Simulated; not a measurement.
# Bands by layer and vacuum level of trilayer T-CdBr2, part 3 of 3

How far below the vacuum do the levels of trilayer T-CdBr2 lie, and where along the normal do they sit? Spin–orbit coupling is left out of the bands unless a step names it.

DFT, LDA, plane-wave PAW, default files, scalar-relativistic (the session's first sound run).

So far, gap on the k-mesh (eV): step 2 (the crystal that the slab is cut from) 2.56.

## Step 4: Bands by layer (continued)

Table of broadened DOS, unweighted empty DOS by E, zero at the valence-band maximum; read off at these points:

| E (eV) | broadened DOS, unweighted empty DOS (states/eV/cell) |
| --- | --- |
| 2.000 | 2.8e-4 |
| 2.250 | 0.00402 |
| 2.500 | 0.0295 |
| 2.750 | 0.121 |
| 3.000 | 0.389 |
| 3.250 | 1.00 |
| 3.500 | 2.14 |
| 3.750 | 3.99 |
| 4.000 | 6.25 |
| 4.156 | 6.69 |
| 4.250 | 6.16 |
| 4.500 | 3.13 |
| 4.750 | 0.845 |
| 5.000 | 0.478 |
| 5.250 | 0.913 |
| 5.500 | 1.90 |
| 5.750 | 3.02 |
| 6.000 | 3.52 |
| 6.250 | 4.01 |
| 6.500 | 4.77 |
| 6.750 | 5.05 |

The spectra weight each projected shell by its atomic cross section (Dirac–Hartree–Slater) and angular factor, for unpolarised light with the analyser at 54.7° from the beam. Broadening, on top of any smearing of the DOS itself: a Gaussian of 0.1 eV and a Lorentzian of 0.1 eV plus 0 times the binding energy (full widths), Fermi edge at 77 K. Each atom is damped by exp[−depth/(λ cos θ)], θ = 60° from the normal, λ from the universal curve. Curves are cut 10 eV under the photon energy, above any shell that the free atom's threshold puts out of reach, or at the lower edge of the window: 11.2 eV at 21.2 eV, 16.1 eV at 150 eV, 16.1 eV at 1486.7 eV, 16.1 eV at 8047.8 eV and 16.1 eV at 9251.7 eV. A star in tables and legends marks shells that hold the states left over by the projection (0.8 % of the filled ones), a stand-in for orbitals that the files don't project on. Dipole terms alone, which is rough above 3 keV; no background, satellites or final-state effects.

Share of each shell in the spectrum's area (%), by photon energy:

| shell | 21.2 eV | 150 eV | 1486.7 eV | 8047.8 eV | 9251.7 eV |
| --- | --- | --- | --- | --- | --- |
| Br 4s | 0.0 | 22.1 | 12.2 | 40.4 | 43.9 |
| Br 4p | 79.2 | 35.1 | 24.0 | 28.8 | 28.1 |
| Cd 5s | 0.0 | 1.1 | 0.7 | 2.8 | 3.1 |
| Cd 4d | 20.7 | 41.6 | 63.0 | 27.9 | 24.8 |

Regions along c: top from 20.3 to 26.5 Å, middle from 13.0 to 17.5 Å.

States with weight above 0.08 nearest the zero at K of the zone, within the window kept, -4.3 to 6.3 eV (levels that the program groups as degenerate share a row):

| E (eV) | weight, total | weight, top | weight, middle |
| --- | --- | --- | --- |
| -2.88 | 2.00 | 0.20 | 1.03 |
| -2.86 | 1.00 | 0.21 | 0.31 |
| -2.58 | 1.00 | 0.38 | 0.03 |
| -2.57 | 2.00 | 0.45 | 0.32 |
| -2.20 | 2.00 | 0.41 | 0.48 |
| -2.19 | 1.00 | 0.20 | 0.54 |
| -0.80 | 2.00 | 0.39 | 0.72 |
| -0.68 | 1.00 | 0.27 | 0.03 |
| -0.54 | 1.00 | 0.24 | 0.09 |
| -0.46 | 2.00 | 0.32 | 0.81 |

States with weight above 0.08 nearest the zero at Γ of the zone, within the window kept, -4.3 to 6.3 eV (levels that the program groups as degenerate share a row):

| E (eV) | weight, total | weight, top | weight, middle |
| --- | --- | --- | --- |
| -1.61 | 1.00 | 0.19 | 0.32 |
| -0.96 | 1.00 | 0.29 | 0.06 |
| -0.90 | 2.00 | 0.13 | 1.15 |
| -0.78 | 2.00 | 0.42 | 0.09 |
| -0.67 | 2.00 | 0.40 | 0.68 |
| -0.33 | 2.00 | 0.41 | 0.98 |
| -0.31 | 1.00 | 0.16 | 0.37 |
| -0.22 | 2.00 | 0.59 | 0.06 |
| -0.15 | 2.00 | 0.29 | 0.81 |
| 2.71 | 1.00 | 0.19 | 0.35 |

States with weight above 0.08 nearest the zero at M of the zone, within the window kept, -4.3 to 6.3 eV (levels that the program groups as degenerate share a row):

| E (eV) | weight, total | weight, top | weight, middle |
| --- | --- | --- | --- |
| -1.81 | 1.00 | 0.27 | 0.01 |
| -1.72 | 1.00 | 0.29 | 0.03 |
| -1.67 | 1.00 | 0.20 | 0.37 |
| -1.41 | 1.00 | 0.15 | 0.39 |
| -0.94 | 1.00 | 0.20 | 0.36 |
| -0.56 | 1.00 | 0.17 | 0.47 |
| -0.48 | 1.00 | 0.31 | 0.03 |
| -0.33 | 1.00 | 0.28 | 0.02 |
| -0.15 | 1.00 | 0.13 | 0.45 |
| -0.07 | 1.00 | 0.15 | 0.39 |

The largest force component on a free atom is 0.086 eV/Å. The relaxation held a dispersion term that this run leaves out, so the two needn't agree; the term doesn't enter the levels.

## Step 5: With r²SCAN

This step: DFT, r2SCAN, plane-wave PAW, default files, scalar-relativistic.

The run is repeated with r²SCAN on the same cell, to see how much the levels hang on the functional.

Contents of input.yaml:

```yaml
crystal:
  lattice:
    - [3.95, 0.0, 0.0]
    - [-1.975, 3.420800345, 0.0]
    - [0.0, 0.0, 30.5583333332]
  atoms:
    - { symbol: Br, position: [0.6666666667, 0.3333333333, 0.7375394779] }
    - { symbol: Cd, position: [0.0, 0.0, 0.6881355777] }
    - { symbol: Br, position: [0.3333333333, 0.6666666667, 0.6389630957] }
    - { symbol: Br, position: [0.0, 0.0, 0.5491100217] }
    - { symbol: Cd, position: [0.3333333333, 0.6666666667, 0.5] }
    - { symbol: Br, position: [0.6666666667, 0.3333333333, 0.4508899783] }
    - { symbol: Br, position: [0.3333333333, 0.6666666667, 0.3610369043] }
    - { symbol: Cd, position: [0.6666666667, 0.3333333333, 0.3118644223] }
    - { symbol: Br, position: [0.0, 0.0, 0.2624605221] }
kpoints:
  mp_grid: { grid: [12, 12, 1] }
scf:
  occupations: { method: fermi_dirac, width: 0.02 }
  n_extra_bands: 14
hamiltonian:
  xc: r2scan
  pseudopotentials: { kind: paw }
output:
  forces: true
  write_potential: true
  volumetric_format: []
  eigenstates:
    kpoints:
      - [0.33333333, 0.33333333, 0.0]
      - [0.31666667, 0.31666667, 0.0]
      - [0.3, 0.3, 0.0]
      - [0.28333333, 0.28333333, 0.0]
      - [0.26666667, 0.26666667, 0.0]
      - [0.25, 0.25, 0.0]
      # [... 40 more points ...]
      - [0.36666667, 0.26666667, 0.0]
      - [0.35, 0.3, 0.0]
    e_range: [-8.0, 6.0]
    unfold:
      supercell_matrix: [[1, 0, 0], [0, 1, 0], [0, 0, 1]]
      layers:
        axis: 3
        edges: [0.131563, 0.336451, 0.426009, 0.573991, 0.663548, 0.868436]
```

The run is started by

```sh
$ dft run input.yaml --threads 4 --pin off --max-ram 12288MiB --backend cpu --events-out ev --progress --plain --runs-dir out
```

Numbers of over 12 decimals in the logs are rounded to 6 here.

Log:

```text
[...]
Crystal: 9 atoms, lattice volume = 412.909 Å³
Basis set: ecut = 500 eV, 10413 PW (Γ), exchange–correlation on 120×120×900 points (64 copies of the dense FFT grid, shifted against one another)
Bands: 65, of which v1, the nominal top of the filled ones, is band 51 counted from 1 (50 counted from 0)
Symmetry: 12 space group operations
[...]
k-points: 19 of 144
[...]
SCF iter   1: F=—  HF=-41570.831631 eV  |F-HF|=—  |Δ(HF+E_count)|=         —  Δρ=3.83e-3  dr2=6.19e-2  dr2_τ=6.14e-2  ethr=1.77e-3  ⟨swp⟩=12.8  Hψ=6849  notcnv=0  defer=25
[...]
SCF iter   7: F=-41570.878719 eV  HF=-41570.878719 eV  |F-HF|=1.99e-8  |Δ(HF+E_count)|=   9.36e-8  Δρ=2.06e-6  dr2=2.17e-8  dr2_τ=5.94e-10  ethr=9.80e-11  ⟨swp⟩=25.7  Hψ=11088  notcnv=0
SCF 1 converged in 7 iterations: F = -41570.878719 eV  dr2 = 2.17e-8
[...]
SCF converged after 7 iterations
Free energy (F): -41570.878719 eV
[...]
Internal energy: -41570.878719 eV  (E = F + TS)
E sigma→0 (E₀):  -41570.878719 eV
Fermi energy:    1.664261 eV
[...]
--- Forces (eV/Å), atoms counted from 1 ---
  atom   1  Br     0.00000000     0.00000000     0.53747363
  atom   2  Cd     0.00000000     0.00000000     0.05602610
  atom   3  Br     0.00000000    -0.00000000    -0.18708578
  atom   4  Br     0.00000000     0.00000000     0.21303595
  atom   5  Cd     0.00000000     0.00000000     0.00000000
  atom   6  Br     0.00000000    -0.00000000    -0.21303595
  atom   7  Br     0.00000000     0.00000000     0.18708578
  atom   8  Cd    -0.00000000    -0.00000000    -0.05602610
  atom   9  Br     0.00000000    -0.00000000    -0.53747363
  max |Σ_I F_I| component: 1.11e-16 eV/Å
--- Band table (eV; the first three rows and the last of 19) ---
  k-point 0: bands = [... 47 lower, -0.4263, -0.4263, -0.3649, -0.3649, 3.4685, 3.9622, 4.5796, 5.5228, ... 10 higher]
  k-point 1: bands = [... 47 lower, -0.5215, -0.4294, -0.3728, -0.3563, 3.7529, 4.1634, 4.6839, 5.7983, ... 10 higher]
  k-point 2: bands = [... 47 lower, -0.6012, -0.4438, -0.3437, -0.2941, 4.3327, 4.5558, 4.8179, 6.2974, ... 10 higher]
  k-point 18: bands = [... 47 lower, -0.8582, -0.7299, -0.6593, -0.6593, 4.9515, 4.9515, 4.9708, 7.5607, ... 10 higher]
```

Wall time 27 s (4 threads of AMD EPYC 9R14 (Zen 4), shared host); peak memory 2 GiB.

Numbers from this step:

* free energy: -41570.8787 eV
* Fermi energy: 1.664 eV
* gap on the k-mesh: 3.666 eV
* ionisation potential, upper face: 7.338 eV
* upper vacuum level less the lowest empty level (Kohn–Sham affinity): 3.672 eV
* ionisation potential, lower face: 7.338 eV

A(k,E), total over k along the path and E. Zero: valence-band maximum.

Ten even steps from '0' (0.0 eV⁻¹) to '9' (11.8 eV⁻¹), each cell a mean:
```
000000003200000132112222220000
000000000131113200001111000000
000000000001220000000000000000
334333332111001123311000012343
000000001211111210122222221000
000000000011111000000011100000
000000000000000000000000000000
000000000000000000000000000000
000000000000000000000000000000
000000000000000000000000000000
000000000000000000000000000000
000000000000000000000000000000
333333345789998666555555544333
444445676789998864322222233444
001443336531112456655444322100
444333452000000023222333455434
765444100000000000232100001367
011111123222222232112333333210
343333210111111101133333333343
000000000000000000000000000000
000000000000000000000000000000
000000000000000000000000000000
```
Columns: k along the path (Å⁻¹) from 0 to 2.51; rows upwards: E (eV) from -5.84 to 7.07.

Peaks of A(k,E) at the labelled points: for each region the eleven nearest the zero at most, each over 6 % of that point's highest, and the highest may be left out; weight and spread sum the levels within three half widths or 0.3 eV, so near peaks share levels. Peaks of the spectral function, the first 40 of 90 rows:

| point | weight on | E (eV) | A (1/eV) | weight near the peak | rms spread of levels (eV) |
| --- | --- | --- | --- | --- | --- |
| K | total | -3.86 | 14.59 | 3 | 0.038 |
| K | total | -2.84 | 18.88 | 6 | 0.149 |
| K | total | -2.54 | 19.74 | 4 | 0.123 |
| K | total | -2.16 | 18.95 | 3 | 0.006 |
| K | total | -0.78 | 14.28 | 4 | 0.103 |
| K | total | -0.66 | 9.849 | 6 | 0.136 |
| K | total | -0.46 | 15.36 | 4 | 0.081 |
| K | total | 5.16 | 18.23 | 3 | 0.009 |
| K | top | -3.86 | 3.671 | 0.581 | 0.011 |
| K | top | -2.84 | 2.774 | 1.242 | 0.14 |
| K | top | -2.54 | 5.251 | 1.031 | 0.115 |
| K | top | -2.16 | 3.906 | 0.615 | 0.006 |
| K | top | -0.78 | 2.976 | 0.919 | 0.102 |
| K | top | -0.66 | 2.411 | 1.223 | 0.129 |
| K | top | -0.52 | 2.563 | 1.223 | 0.129 |
| K | top | -0.48 | 2.653 | 0.814 | 0.084 |
| K | top | 5.14 | 4.345 | 0.698 | 0.002 |
| K | middle | -3.94 | 5.923 | 0.961 | 0.018 |
| K | middle | -2.84 | 8.014 | 1.692 | 0.127 |
| K | middle | -2.54 | 2.802 | 0.687 | 0.141 |
| K | middle | -2.16 | 6.217 | 1.013 | 0.007 |
| K | middle | -0.78 | 4.545 | 0.801 | 0.08 |
| K | middle | -0.46 | 5.726 | 0.971 | 0.036 |
| K | middle | 5.16 | 5.746 | 0.918 | 0.003 |
| Γ | total | -3.68 | 6.565 | 1 | 0 |
| Γ | total | -3.36 | 6.55 | 1 | 0 |
| Γ | total | -2.96 | 6.433 | 1 | 0 |
| Γ | total | -1.56 | 6.648 | 1 | 0 |
| Γ | total | -0.9 | 21.8 | 7 | 0.098 |
| Γ | total | -0.78 | 17.98 | 7 | 0.098 |
| Γ | total | -0.68 | 16.16 | 7 | 0.098 |
| Γ | total | -0.34 | 18.85 | 7 | 0.069 |
| Γ | total | -0.24 | 23.3 | 7 | 0.069 |
| Γ | total | 3.66 | 6.424 | 1 | 0 |
| Γ | total | 4.16 | 6.493 | 1 | 0 |
| Γ | top | -3.68 | 0.835 | 0.122 | 0 |
| Γ | top | -3.36 | 1.978 | 0.308 | 0 |
| Γ | top | -2.96 | 1.528 | 0.237 | 0 |
| Γ | top | -1.56 | 1.361 | 0.206 | 0 |
| Γ | top | -0.9 | 3.177 | 1.225 | 0.096 |

The planar mean, electrostatic potential oscillates, so the rows of the table below give means over windows of 1 Å about each position, cut where the curve ends. Its maxima inside the range that stand out by 2 % of the span (Å: eV): 8.8: -1.57, 10.2: -1.61, 12.4: 6.22, 14.7: -1.64, 15.9: -1.64, 18.2: 6.22, 20.4: -1.61, 21.7: -1.57. Its minima: 8.1: -6.38, 9.5: -3.08, 11.0: -6.52, 13.9: -6.54, 15.3: -3.07, 16.7: -6.54, 19.6: -6.52, 21.1: -3.08, 22.4: -6.38.

From the valence-band maximum. The planar mean, electrostatic potential by z; means over each step:

| z (Å) | planar mean, electrostatic potential (eV) |
| --- | --- |
| 0 | 7.34 |
| 1 | 7.34 |
| 2 | 7.34 |
| 3 | 7.34 |
| 4 | 7.34 |
| 5 | 7.33 |
| 6 | 7.24 |
| 7 | 4.83 |
| 8 | -4.84 |
| 9 | -2.39 |
| 10 | -2.42 |
| 11 | -5.06 |
| 12 | 4.11 |
| 13 | 2.35 |
| 14 | -5.00 |
| 15 | -2.47 |
| 16 | -2.87 |
| 17 | -3.77 |
| 18 | 5.48 |
| 19 | -0.533 |
| 20 | -4.05 |
| 21 | -2.58 |
| 22 | -3.69 |
| 23 | -1.17 |
| 24 | 6.76 |
| 25 | 7.32 |
| 26 | 7.34 |
| 27 | 7.34 |
| 28 | 7.34 |
| 29 | 7.34 |
| 30 | 7.34 |

Levels are drawn here with a half width of 0.05 eV, so heights of A(k,E) don't compare between steps with other widths.

Side by side:

| quantity | this run | base run | difference |
| --- | --- | --- | --- |
| ionisation potential, upper face (eV) | 7.3379 | 7.1484 | 0.190 |
| upper vacuum level less the lowest empty level (Kohn–Sham affinity) (eV) | 3.6722 | 4.4433 | -0.771 |
| gap on the k-mesh (eV) | 3.6656 | 2.7051 | 0.961 |

The two runs differ clearly in the gap on the k-mesh: 3.67 eV against 2.71 eV.

## Step 6: Another try

In this try the input is made faulty on purpose, to show what that does.

This step: DFT, LDA, plane-wave PAW, default files, scalar-relativistic; changed: kpoints.mp_grid.grid = [1, 1, 1], scf.max_iter = 75.

Contents of input.yaml:

```yaml
crystal:
  lattice:
    - [3.95, 0.0, 0.0]
    - [-1.975, 3.420800345, 0.0]
    - [0.0, 0.0, 30.5583333332]
  atoms:
    - { symbol: Br, position: [0.6666666667, 0.3333333333, 0.7375394779] }
    - { symbol: Cd, position: [0.0, 0.0, 0.6881355777] }
    - { symbol: Br, position: [0.3333333333, 0.6666666667, 0.6389630957] }
    - { symbol: Br, position: [0.0, 0.0, 0.5491100217] }
    - { symbol: Cd, position: [0.3333333333, 0.6666666667, 0.5] }
    - { symbol: Br, position: [0.6666666667, 0.3333333333, 0.4508899783] }
    - { symbol: Br, position: [0.3333333333, 0.6666666667, 0.3610369043] }
    - { symbol: Cd, position: [0.6666666667, 0.3333333333, 0.3118644223] }
    - { symbol: Br, position: [0.0, 0.0, 0.2624605221] }
kpoints:
  mp_grid: { grid: [1, 1, 1] }
scf:
  occupations: { method: fermi_dirac, width: 0.02 }
  n_extra_bands: 14
  max_iter: 75
hamiltonian:
  xc: lda
  pseudopotentials: { kind: paw }
output:
  forces: true
  write_potential: true
  volumetric_format: []
  dos:
    projected: true
    de: 0.05
    e_range: [-30, 12]
    method: { smearing: { sigma: 0.12, scheme: gaussian } }
```

Log:

```text
[...]
Crystal: 9 atoms, lattice volume = 412.909 Å³
Basis set: ecut = 420 eV, 8179 PW (Γ)
Bands: 65, of which v1, the nominal top of the filled ones, is band 51 counted from 1 (50 counted from 0)
Symmetry: 12 space group operations
[...]
k-points: 1
[...]
SCF iter   1: F=—  HF=-40503.617623 eV  |F-HF|=—  |Δ(HF+E_count)|=         —  Δρ=2.92e-2  dr2=4.47e0  ethr=1.77e-3  ⟨swp⟩=16.0  Hψ=376  notcnv=0  defer=1
[...]
SCF iter   9: F=-40502.137555 eV  HF=-40502.137555 eV  |F-HF|=8.94e-9  |Δ(HF+E_count)|=   1.48e-7  Δρ=1.85e-6  dr2=2.13e-8  ethr=9.80e-11  ⟨swp⟩=20.0  Hψ=588  notcnv=0
SCF 1 converged in 9 iterations: F = -40502.137555 eV  dr2 = 2.13e-8
[...]
SCF converged after 9 iterations
Free energy (F): -40502.137555 eV
[...]
Internal energy: -40502.137555 eV  (E = F + TS)
E sigma→0 (E₀):  -40502.137555 eV
Fermi energy:    1.518158 eV
[...]
--- Forces (eV/Å), atoms counted from 1 ---
  atom   1  Br     0.00000000    -0.00000000     1.55196516
  atom   2  Cd     0.00000000     0.00000000     0.07843380
  atom   3  Br    -0.00000000     0.00000000    -1.57848391
  atom   4  Br     0.00000000    -0.00000000     1.62007976
  atom   5  Cd    -0.00000000     0.00000000     0.00000000
  atom   6  Br    -0.00000000     0.00000000    -1.62007976
  atom   7  Br     0.00000000    -0.00000000     1.57848391
  atom   8  Cd    -0.00000000    -0.00000000    -0.07843380
  atom   9  Br    -0.00000000     0.00000000    -1.55196516
  max |Σ_I F_I| component: 2.22e-16 eV/Å
--- Band table (eV) ---
  k-point 0: bands = [... 47 lower, 0.3326, 0.3326, 0.3677, 0.3677, 2.6515, 3.2524, 3.8879, 4.6951, ... 10 higher]
```

It took 1.1 s on 4 threads; peak memory 0.47 GiB.

Residual by cycle:

cycle, log10 residual and a bar from the least value:
```
        1        0.7 ##############################
        2       -0.2 ###########################
        3       -1.3 #######################
        4       -2.3 ###################
        5       -2.9 #################
        6       -3.4 ###############
        7       -4.7 ###########
        8       -6.2 #####
        9       -7.7
```

The run finished. A setting was moved off its sound value on purpose, so it serves as a test and not as the result.

The fault put into the input: one k-point for a small cell (kpoints.mp_grid.grid = [1, 1, 1]).

Side by side:

| quantity | this run | sound run | difference |
| --- | --- | --- | --- |
| free energy (eV) | -40502.14 | -40524.06 | 21.9 |
| energy at zero smearing (eV) | -40502.14 | -40524.06 | 21.9 |
| Fermi energy (eV) | 1.5182 | 1.3216 | 0.197 |
| gap on the k-mesh (eV) | 2.2838 | 2.7051 | -0.421 |
| share of occupied states in no projected shell (of the occupied states in the window) | 0.0067 | 0.0083 | -0.00160 |
| ionisation potential, upper face (eV) | 6.9397 | 7.1484 | -0.209 |
| upper vacuum level less the lowest empty level (Kohn–Sham affinity) (eV) | 4.6559 | 4.4433 | 0.213 |
| ionisation potential, lower face (eV) | 6.9397 | 7.1484 | -0.209 |

The two runs differ clearly in the gap on the k-mesh: 2.28 eV against 2.71 eV.

## Step 7: Results

- ionisation potential: 7.15 eV
- electron affinity (Kohn–Sham): 4.44 eV
- Cd 4d centre of the filled part above −10 eV, from the plotted curve, middle: -6.77 eV

What this shows: The valence top of trilayer T-CdBr2 lies 7.15 eV below the vacuum and the lowest empty level 4.44 eV. The gap on the path is indirect, from a point between K and Γ to Γ. The scalar-relativistic gap is 0.15 eV wider than in the crystal as given, the usual direction, since the bands that disperse along the stacking narrow in few sheets; relaxation of the sheet may add to it. At 21.2 eV the valence spectrum has its highest listed peaks within 10.8 eV at 0.5 eV (Br 4p), 1.7 eV (Br 4p), 3.0 eV (Br 4p), 3.8 eV (Br 4p) and 6.9 eV (Cd 4d). At 1486.7 eV the valence spectrum has its highest listed peak within 13 eV at 6.9 eV (Cd 4d). The shell named is the one with most of the intensity, cross sections included, not always the one with most states there. In the main run, from 1486.7 eV towards hard X-rays the Br 4s share grows by 32 points, as its cross section falls more slowly with photon energy than those of the shells it gains on. With r²SCAN, the ionisation potential moves from 7.15 to 7.34 eV. The in-plane lattice is the parent's, not this functional's own, and band edges are sensitive to such strain. Semilocal functionals put filled localised shells such as Cd 4d too near the top of the filled states. Spin–orbit coupling is left out, which matters for the heavy atoms here. The affinity uses the Kohn–Sham gap, which is too small, so the true affinity is lower and the true ionisation potential usually higher.

[Logs are printed without paths, hosts, clocks, repeated set-up lines and the standing remarks that a program may print on its own settings, such as how far it seeks lower states.]

[Hosts, paths, dates, database ids (printed as entryN), source tags and the programs' standing remarks are cut or masked in the printed files.]

[Maps of the electrostatic potential energy from the program leave out the sawtooth potential of an applied field or a dipole correction, so their vacuum need not be flat; work functions include it.]
